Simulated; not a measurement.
# Computing U for Cu in Sr2CuO3

Wanted: U for Cu in Sr2CuO3 without fitting to experiment.

Program: an electronic-structure code. Level of theory: functionals named at each step; plane waves, collinear spin, no spin–orbit coupling. Results are calculated unless marked as measured.

## Step 1: Set-up

It takes space group Immm (No. 71, orthorhombic). Conventional cell: a = 3.485 Å, b = 3.912 Å, c = 12.688 Å, α = 90.00°, β = 90.00°, γ = 90.00°. Sr has 7 O at 2.52 to 2.62 Å nearest. Cu has 4 O at 1.95 to 1.96 Å nearest. Nearest to O lie 1 Cu at 1.95 Å and 5 Sr at 2.52 to 2.62 Å. Nearest to O lie 2 Cu at 1.96 Å and 4 Sr at 2.56 Å. Farther neighbours and most contacts between anions are not listed.

## Step 2: The reference order

The response depends on the magnetic state, so a state is chosen first, with a typed U.

2 starts were run under PBE with U = 6.12 eV on Cu d; the lowest per atom is taken, and its run is shown. Energies are taken at zero occupation width.

input.yaml

```yaml
crystal:
  lattice:
    - [-1.7425, 1.956, 6.344]
    - [3.485, -3.912, 12.688]
    - [3.485, 0.0, 0.0]
  atoms:
    - { symbol: Sr, position: [0.1476, 0.0738, 0.5] }
    - { symbol: Sr, position: [0.1476, 0.5738, 0.5] }
    - { symbol: Sr, position: [0.8524, 0.9262, 0.5] }
    - { symbol: Sr, position: [0.8524, 0.4262, 0.5] }
    - { symbol: Cu, position: [0.5, 0.75, 0.5], spin: 1.0 }
    - { symbol: Cu, position: [0.5, 0.25, 0.5], spin: -1.0 }
    - { symbol: O, position: [0.346, 0.173, 0.5] }
    - { symbol: O, position: [0.346, 0.673, 0.5] }
    - { symbol: O, position: [0.654, 0.827, 0.5] }
    - { symbol: O, position: [0.654, 0.327, 0.5] }
    - { symbol: O, position: [0.0, 0.0, 0.0] }
    - { symbol: O, position: [0.0, 0.5, 0.0] }
magnetization:
  spin_polarized: true
kpoints:
  mp_grid: { grid: [10, 5, 10] }
hamiltonian:
  xc: pbe
  hubbard: { sites: [{ species: Cu, l: d, u_eff: 6.12 }] }
scf:
  occupations: { method: fermi_dirac, width: 0.05 }
output:
  eigenvalues: true
  write_density: true
  write_potential: true
  elf: true
  volumetric_format: npy
```

Run with:

```console
> dft run input.yaml --threads 4 --pin off --max-ram 9216MiB --backend cpu --events-out ev --progress --plain --runs-dir out
```

Numbers of over 12 decimals in the logs are rounded to 6 here.

The log of the run:

```text
Sr: projections on atomic orbitals take those of the free atom [Ar 3d10] 4s2 4p6 5s2, of charge +0.00 (hamiltonian.pseudopotentials.projection_atoms); the dataset's partial waves leave at most 2.8e-6 of an orbital's norm unspanned inside its sphere
Cu: projections on atomic orbitals take those of the free atom [Ne] 3s2 3p6 3d10 4s1, of charge +0.00 (hamiltonian.pseudopotentials.projection_atoms); the dataset's partial waves leave at most 2.0e-6 of an orbital's norm unspanned inside its sphere
O: projections on atomic orbitals take those of the free atom [He] 2s2 2p4, of charge +0.00 (hamiltonian.pseudopotentials.projection_atoms); the dataset's partial waves leave at most 1.9e-8 of an orbital's norm unspanned inside its sphere
Engine: dft, aarch64-unknown-linux-gnu
Pseudopotentials: kind: paw
Pseudopotential: Sr, paw, valence charge 10, recommended cutoff 420 eV (normal), Sr.paw
Pseudopotential: Cu, paw, valence charge 19, recommended cutoff 420 eV (normal), Cu.paw
Pseudopotential: O, paw, valence charge 6, recommended cutoff 420 eV (normal), O.paw
Functional definition: PBE
  parameter kappa = 0.804
  parameter beta = 0.066725
  exchange = pbe_x(kappa = kappa, mu = beta*pi^2/3)
  correlation = pbe_c(beta = beta)
Crystal: 12 atoms, lattice volume = 172.980 Å³
Basis set: ecut = 420 eV, 3379 PW (Γ)
Bands: 70, of which v1, the nominal top of the filled ones, is band 57 counted from 1 (56 counted from 0)
Symmetry: 4 space group operations
Space group: C2/m (ITA 12), of the structure as read, at distance tolerance 5.6e-5 Å
[...]
Per-site moments (μB) at R_I (Å): [(-0.00276323, 1.03838592), (0.00276323, 1.03838592), (0.00276323, 1.03838592), (-0.00276323, 1.03838592), (0.443479, 0.806005), (-0.443479, 0.806005), (-0.069868, 0.806005), (0.069868, 0.806005), (0.069868, 0.806005), (-0.069868, 0.806005), (9.691080820683507e-19, 0.80685), (3.0309514787085206e-18, 0.80685)]
Free energy (F): -30839.545526 eV
Harris-Foulkes:  -30839.545527 eV  (|F-HF|=5.43e-9)
Internal energy: -30839.545526 eV  (E = F + TS)
E sigma→0 (E₀):  -30839.545526 eV
Entropy (-TS):   -0.000000 eV (-0.000 meV/atom)
Fermi energy:    10.119276 eV
--- Per-component energies (eV) ---
  E_band       = -1176.255133
  E_kinetic    = 2639.563153
  E_local      = -16154.744789  (includes V_loc(G=0)·N_el)
  E_nonlocal   = 1878.550685
  E_hartree    = 6621.294011
  E_xc         = -1322.845664
  E_vxc        = -1454.498600  (∫ρ·V_xc dr)
  E_hubbard    = 2.102165  (on-site DFT+U / exact-exchange correction)
  E_vhub       = -53.716130  (the Hubbard potential's part of the band-sum identity)
  E_paw        = -15049.240893  (= ΣΔE_a)
  E_vpaw       = -1274.011127  (= ΣTr[D̂ρ^β])
  E_aug_tail   = 0.015324  (compensation charges beyond the density's cutoff)
  E_ewald      = -9454.239518
  E_smearing   = -0.000000  (= −TS)
  E_closure    = -0.000000  (closes the sum)
  Σ components = -30839.545526   (vs F -30839.545526, Δ=0.00e0)
--- Band table (eV; the first three rows and the last of 282) ---
  k-point 0 ↑: bands = [... 53 lower, 8.5495, 8.7256, 8.7526, 8.8825, 11.0403, 11.9645, 13.5419, 14.2617, ... 9 higher]
  k-point 1 ↑: bands = [... 53 lower, 8.5386, 8.6290, 8.8191, 8.8641, 10.9966, 12.3283, 13.8852, 14.2591, ... 9 higher]
  k-point 2 ↑: bands = [... 53 lower, 8.4019, 8.6104, 8.7725, 9.3055, 10.8749, 13.0865, 13.6080, 14.6050, ... 9 higher]
  k-point 140 ↓: bands = [... 53 lower, 8.6578, 8.7266, 8.7869, 9.3435, 10.8990, 13.1242, 13.6948, 14.4073, ... 9 higher]
Occupation matrices written to <dir>
[key lines of the parts left out:]
SCF converged after 24 iterations
Magnetization: 0.0000 μB (57.0000 up, 57.0000 down)
```

The job ended after 59 s (4 threads of Arm Neoverse V2, shared host; peak memory 2.5 GiB).

In the SCF lines HF is the Harris–Foulkes energy and dr2 the Hartree energy of the density residual, in eV; the loop may stop once dr2 is under the threshold and the program's other checks hold. Hψ counts applications of the Hamiltonian.

```csv
start,atoms,final state,energy (meV an atom)
parallel +,6,non-magnetic,16.5
"compensated q=(0,1/2,1/2) +−",12,antiferromagnetic,0.0
```

Spin moment in the sphere by atom:

```csv
atom,spin moment in the sphere (μB)
Sr1,-0.003
Sr2,0.003
Sr3,0.003
Sr4,-0.003
Cu5,0.443
Cu6,-0.443
O7,-0.070
O8,0.070
O9,0.070
O10,-0.070
O11,0.000
O12,0.000
```

Spin density of the compensated q=(0,1/2,1/2) +− start:

Spin density in the ab plane at fractional z = 0.500, with atoms of Sr and Cu and O within 0.2 Å of it.

Ten even steps from '0' (-1.3 e/Å³) to '9' (1.3 e/Å³), each cell a mean:
```
5555555555555555555
5555555555555555555
5555555555555555555
5555555555555555555
5555555555555555555
5555555579755555555
5555555557865555555
5555555555555555555
5555555555555555555
5555555555555555555
5555555555555555555
5555555555555555555
5555555555555555555
5555555555555555555
5555555555544455555
5555555555444445555
5555555444444444555
5555555420245445555
5555544442135555555
5555444444444555555
5555544444555555555
5555555455555555555
5555555555555555555
5555555555555555555
```
Columns run along a (6.9 Å), rows up along b (13.7 Å). Atoms in or near the plane, at fractional coordinates: Sr at (0.15, 0.07), Sr at (0.15, 0.57), Sr at (0.85, 0.93), Sr at (0.85, 0.43), Cu at (0.50, 0.75), Cu at (0.50, 0.25), O at (0.35, 0.17), O at (0.35, 0.67), O at (0.65, 0.83), O at (0.65, 0.33).

## Step 3: PBE, one cell

The cheapest recipe shifts the site in the one cell.

input.yaml: that of step 2 with these lines changed.

```diff
@@ -10,4 +10,4 @@
     - { symbol: Sr, position: [0.8524, 0.4262, 0.5] }
-    - { symbol: Cu, position: [0.5, 0.75, 0.5], spin: 1.0 }
-    - { symbol: Cu, position: [0.5, 0.25, 0.5], spin: -1.0 }
+    - { symbol: Cu, position: [0.5, 0.75, 0.5], spin: 0.5 }
+    - { symbol: Cu, position: [0.5, 0.25, 0.5], spin: -0.5 }
     - { symbol: O, position: [0.346, 0.173, 0.5] }
@@ -21,6 +21,6 @@
 kpoints:
-  mp_grid: { grid: [10, 5, 10] }
+  mp_grid: { grid: [8, 4, 8] }
 hamiltonian:
   xc: pbe
-  hubbard: { sites: [{ species: Cu, l: d, u_eff: 6.12 }] }
+  hubbard: { sites: [{ species: Cu, l: d, u_eff: linear-response }] }
 scf:
@@ -29,5 +29 @@
   eigenvalues: true
-  write_density: true
-  write_potential: true
-  elf: true
-  volumetric_format: npy
```

The log of the run:

```text
[...]
davidson cushion auto → off  (block headroom 13 ≥ Hubbard manifold empty extent 0; pin scf.eigensolver.cushion to override)
LR-U cycle 1: input U_eff = [0.000, 0.000] eV
Crystal: 12 atoms, lattice volume = 172.980 Å³
Basis set: ecut = 420 eV, 3379 PW (Γ)
Bands: 70, of which v1, the nominal top of the filled ones, is band 57 counted from 1 (56 counted from 0)
Symmetry: 4 space group operations
[...]
k-points: 78 of 256
[...]
Starting moments: Σ|m| = 1 μB on 2 of 12 sites
[...]
iter 1 solved again at ethr=3.87e-2 eV; its pass at ethr=1.00e-1 eV (dr2=4.41e1 eV) is discarded
SCF iter   1: F=—  HF=-30847.899280 eV  |F-HF|=—  |Δ(HF+E_count)|=         —  Δρ=7.94e-2 (↑7.94e-2 ↓7.94e-2)  dr2=4.47e1  dr2_m=2.37e-1  M=0.000 μB ∫|m|=0.577 μB  β_m=0.30  ethr=3.87e-2  ⟨swp⟩=2.3  Hψ=29003  notcnv=0
[...]
spin=Collinear: Kerker preconditioning applied to the charge; magnetization (m = ρ↑ − ρ↓) channel mixes plain (no charge-response kernel on spin).
SCF iter   2: F=—  HF=-30844.582309 eV  |F-HF|=—  |Δ(HF+E_count)|=    3.32e0  Δρ=3.24e-2 (↑3.24e-2 ↓3.24e-2)  dr2=7.09e0  dr2_m=1.86e-1  M=0.000 μB ∫|m|=0.611 μB  β_m=0.30  ethr=3.87e-2  ⟨swp⟩=3.1  Hψ=11697  notcnv=0
[...]
SCF iter  11: F=—  HF=-30841.884205 eV  |F-HF|=—  |Δ(HF+E_count)|=   1.53e-4  Δρ=4.22e-4 (↑4.22e-4 ↓4.22e-4)  dr2=7.61e-4  dr2_m=2.19e-5  M=0.000 μB ∫|m|=0.904 μB  β_m=0.30  ethr=3.68e-6  ⟨swp⟩=3.3  Hψ=12150  notcnv=0  defer=8
[...]
spin-set hold released at iteration 11 (site moments contracting): the magnetisation degrees of freedom join the quasi-Newton model from the next iteration; the mixer history was flushed
SCF iter  12: F=—  HF=-30841.884549 eV  |F-HF|=—  |Δ(HF+E_count)|=   3.44e-4  Δρ=2.91e-4 (↑2.91e-4 ↓2.91e-4)  dr2=4.12e-4  dr2_m=8.53e-6  M=0.000 μB ∫|m|=0.909 μB  β_m=0.65  ethr=6.67e-7  ⟨swp⟩=2.1  Hψ=9985  notcnv=0  defer=6
[...]
SCF iter  26: F=-30841.885095 eV  HF=-30841.885095 eV  |F-HF|=7.28e-12  |Δ(HF+E_count)|=  3.64e-12  Δρ=7.69e-9 (↑7.69e-9 ↓7.69e-9)  dr2=2.12e-13  dr2_m=2.86e-14  M=0.000 μB ∫|m|=0.943 μB  ethr=2.92e-12 (applied; sched 1.00e-12)  ⟨swp⟩=2.0  Hψ=9929  notcnv=0
SCF 1 converged in 26 iterations: F = -30841.885095 eV  dr2 = 2.12e-13
[...]
Starting moments: Σ|m| = 1 μB on 2 of 12 sites; this step starts from the density that it was given
[...]
the translation (0, 0.5, 0) carries every atom to within crystal.symmetry.tolerance of an atom of its element with the starting moment reversed, but both spin channels are solved: the Hamiltonian holds a term that the translation does not carry onto itself
[...]
eigensolver tolerance schedule calibrated: the retry pair's looser diagonalisation under-reported the residual by θ = 0.24 (0.14/decade); ethr = c·dr2/N_el runs at the constant in force after the calibration composes with the one it found (an armed cap, an earlier calibration), c = 5.1e-2
[...]
SCF 2 converged in 14 iterations: F = -30841.767326 eV  dr2 = 4.81e-12
[...]
SCF 3 converged in 14 iterations: F = -30842.002876 eV  dr2 = 5.84e-12
[...]
LR-U cycle 1: largest |computed − input| of the U and V asked for = 7.9404 eV
LR-U result after 1 cycle(s), on one cell, whose images are shifted too, at d_alpha = 0.0125 eV:
  orbit [4]: n₀ = 9.4220, χ₀ = -0.2148 eV⁻¹, χ = -0.0769 eV⁻¹, U = 7.940 eV, projected Ū = 7.940 eV over the magnetic orbit of site 4 (written back: yes)
[...]
Signs of the perturbation — the screened responses to the two lie 0.05 % off their mean on orbit [4]
[...]
SCF 4 converged in 28 iterations: F = -30838.933523 eV  dr2 = 8.75e-9
SCF converged after 28 iterations
an eigenvalue changed by more than its tolerance at an iteration that met the thresholds in force, so the SCF went on 1 time: the last check found none over its tolerance
Magnetization: 0.0000 μB (57.0000 up, 57.0000 down)
Absolute magnetization: 1.5359 μB (∫|ρ↑−ρ↓|, with the PAW one-centre terms)
[...]
Per-site moments (μB) at R_I (Å): [(-0.00286411, 1.03838592), (0.00286411, 1.03838592), (0.00286411, 1.03838592), (-0.00286411, 1.03838592), (0.461535, 0.806005), (-0.461535, 0.806005), (-0.072875, 0.806005), (0.072875, 0.806005), (0.072875, 0.806005), (-0.072875, 0.806005), (3.891394439748434e-17, 0.80685), (-3.4741980072521665e-17, 0.80685)]
Free energy (F): -30838.933523 eV
[...]
Internal energy: -30838.933523 eV  (E = F + TS)
E sigma→0 (E₀):  -30838.933523 eV
Entropy (-TS):   -0.000000 eV (-0.000 meV/atom)
Fermi energy:    10.083331 eV
[...]
--- Band table (eV; the first three rows and the last of 156) ---
  k-point 0 ↑: bands = [... 53 lower, 8.5544, 8.7204, 8.7326, 8.8775, 11.0273, 11.9424, 13.5425, 14.2640, ... 9 higher]
  k-point 1 ↑: bands = [... 53 lower, 8.4679, 8.6199, 8.8052, 8.8794, 10.9733, 12.4881, 14.0562, 14.0605, ... 9 higher]
  k-point 2 ↑: bands = [... 53 lower, 8.3259, 8.5920, 8.6871, 9.2718, 10.8730, 13.2685, 13.4100, 14.6062, ... 9 higher]
  k-point 77 ↓: bands = [... 53 lower, 8.5579, 8.7438, 8.7701, 9.2842, 10.9044, 13.3390, 13.3996, 14.5525, ... 9 higher]
Occupation matrices written to <dir>
```

The job ended after 2.8 min (4 threads; peak memory 2.2 GiB).

Bare and screened response, and U:

```csv
site,electrons,χ₀ (1/eV),χ (1/eV),U (eV)
Cu5,9.422,-0.2148,-0.07694,7.94
Cu6,9.422,-0.2148,-0.07694,7.94
```

For Cu5 the on-site elements alone give 1/χ₀ − 1/χ = 8.34 eV, the inverses of the full matrices 7.30 eV, and the program reports 7.94 eV, after an interpolation towards a dense mesh that it makes on unshifted meshes and on single cells of several shells. The state, moments and gap printed next belong to the closing SCF at this U.

Read from the output:

```
magnetization  : 0 μB
final state    : antiferromagnetic
largest moment : 0.462 μB
```

U on Cu is 7.94 eV. All images of the site are shifted together here, so the value is not converged.

## Step 4: PBE, q-mesh 2×1×2

A mesh of wavevectors stands for a supercell in which the shifted site is farther from its images.

input.yaml: that of step 3 with these lines changed.

```diff
@@ -24,3 +24,5 @@
   xc: pbe
-  hubbard: { sites: [{ species: Cu, l: d, u_eff: linear-response }] }
+  hubbard:
+    sites: [{ species: Cu, l: d, u_eff: linear-response }]
+    lr: { qmesh: [2, 1, 2] }
 scf:
```

The log of the run:

```text
Sr: projections on atomic orbitals take those of the free atom [Ar 3d10] 4s2 4p6 5s2, of charge +0.00 (hamiltonian.pseudopotentials.projection_atoms); the dataset's partial waves leave at most 2.8e-6 of an orbital's norm unspanned inside its sphere
Cu: projections on atomic orbitals take those of the free atom [Ne] 3s2 3p6 3d10 4s1, of charge +0.00 (hamiltonian.pseudopotentials.projection_atoms); the dataset's partial waves leave at most 2.0e-6 of an orbital's norm unspanned inside its sphere
O: projections on atomic orbitals take those of the free atom [He] 2s2 2p4, of charge +0.00 (hamiltonian.pseudopotentials.projection_atoms); the dataset's partial waves leave at most 1.9e-8 of an orbital's norm unspanned inside its sphere
Engine: dft, aarch64-unknown-linux-gnu
Pseudopotentials: kind: paw
Pseudopotential: Sr, paw, valence charge 10, recommended cutoff 420 eV (normal), Sr.paw
Pseudopotential: Cu, paw, valence charge 19, recommended cutoff 420 eV (normal), Cu.paw
Pseudopotential: O, paw, valence charge 6, recommended cutoff 420 eV (normal), O.paw
Functional definition: PBE
  parameter kappa = 0.804
  parameter beta = 0.066725
  exchange = pbe_x(kappa = kappa, mu = beta*pi^2/3)
  correlation = pbe_c(beta = beta)
davidson cushion auto → off  (block headroom 13 ≥ Hubbard manifold empty extent 0; pin scf.eigensolver.cushion to override)
LR-U cycle 1: input U_eff = [0.000, 0.000] eV
Crystal: 12 atoms, lattice volume = 172.980 Å³
Basis set: ecut = 420 eV, 3379 PW (Γ)
Bands: 70, of which v1, the nominal top of the filled ones, is band 57 counted from 1 (56 counted from 0)
Symmetry: 4 space group operations
Space group: C2/m (ITA 12), of the structure as read, at distance tolerance 5.6e-5 Å
[...]
SCF iter  23: F=—  HF=-30841.885095 eV  |F-HF|=—  |Δ(HF+E_count)|=  1.89e-10  Δρ=6.66e-8 (↑6.66e-8 ↓6.66e-8)  dr2=3.41e-11  dr2_m=9.76e-13  M=0.000 μB ∫|m|=0.943 μB  β_m=0.96  ethr=2.99e-12 (applied; sched 1.00e-12)  ⟨swp⟩=2.5  Hψ=9981  notcnv=0
SCF iter  24: F=—  HF=-30841.885095 eV  |F-HF|=—  |Δ(HF+E_count)|=  3.27e-11  Δρ=7.82e-8 (↑7.82e-8 ↓7.82e-8)  dr2=2.95e-11  dr2_m=1.43e-12  M=0.000 μB ∫|m|=0.943 μB  β_m=0.87  ethr=2.92e-12 (applied; sched 1.00e-12)  ⟨swp⟩=2.0  Hψ=9929  notcnv=0
SCF iter  25: F=—  HF=-30841.885095 eV  |F-HF|=—  |Δ(HF+E_count)|=    0.00e0  Δρ=5.41e-8 (↑5.41e-8 ↓5.41e-8)  dr2=1.18e-11  dr2_m=2.20e-13  M=0.000 μB ∫|m|=0.943 μB  β_m=0.81  ethr=2.92e-12 (applied; sched 1.00e-12)  ⟨swp⟩=2.0  Hψ=9929  notcnv=0
SCF iter  26: F=-30841.885095 eV  HF=-30841.885095 eV  |F-HF|=7.28e-12  |Δ(HF+E_count)|=  3.64e-12  Δρ=7.69e-9 (↑7.69e-9 ↓7.69e-9)  dr2=2.12e-13  dr2_m=2.86e-14  M=0.000 μB ∫|m|=0.943 μB  ethr=2.92e-12 (applied; sched 1.00e-12)  ⟨swp⟩=2.0  Hψ=9929  notcnv=0
SCF 1 converged in 26 iterations: F = -30841.885095 eV  dr2 = 2.12e-13
[...]
LR-U reference ψ shed before the perturbed-orbit SCFs — 0.55 GiB of wavefunction and exchange-operator storage released
NSCF: frozen V_eff on 78 k-points
NSCF: frozen V_eff on 264 k-points
DFPT response loops at q = (0, 0, -0.5) (fractional): preconditioner auto → Kerker (q_TF=auto, 2.545 Å⁻¹) (partly filled bands, converged f_vac=0.011); β = 1.00, the filter's whole step (`scf.mixing.beta` (0.30) is not read by the response loops under this deck's `scf.mixing.preconditioner`; to damp them name `kerker` or `kerker_dos`, under which they read `scf.mixing.beta`, and type it under 1.00, their step now; both keys bind the ground state too); Broyden in place of MSR1
NSCF: frozen V_eff on 78 k-points
DFPT response loops at q = (0, 0, 0) (fractional): mixed as the last ones told, above
NSCF: frozen V_eff on 156 k-points
DFPT response loops at q = (-0.5, 0, 0) (fractional): mixed as the last ones told, above
```

Wall time 13 min (4 threads); peak memory 5.6 GiB.

The run was stopped unfinished when the time set aside for it ran out, so what it printed is not taken as a result.

(Continued in part 2 of 2.)

[Logs and program files are shortened in this print: banners, set-up blocks, solver, clock and traceback lines can be left out without a mark of their own.]

[Logs are printed without paths, hosts, clocks, repeated set-up lines and the standing remarks that a program may print on its own settings, such as how far it seeks lower states.]

[Hosts, paths, dates, database ids (printed as entryN), source tags and the programs' standing remarks are cut or masked in the printed files.]

[Where a cell is said to come from a database of computed structures, the database is the Materials Project.]
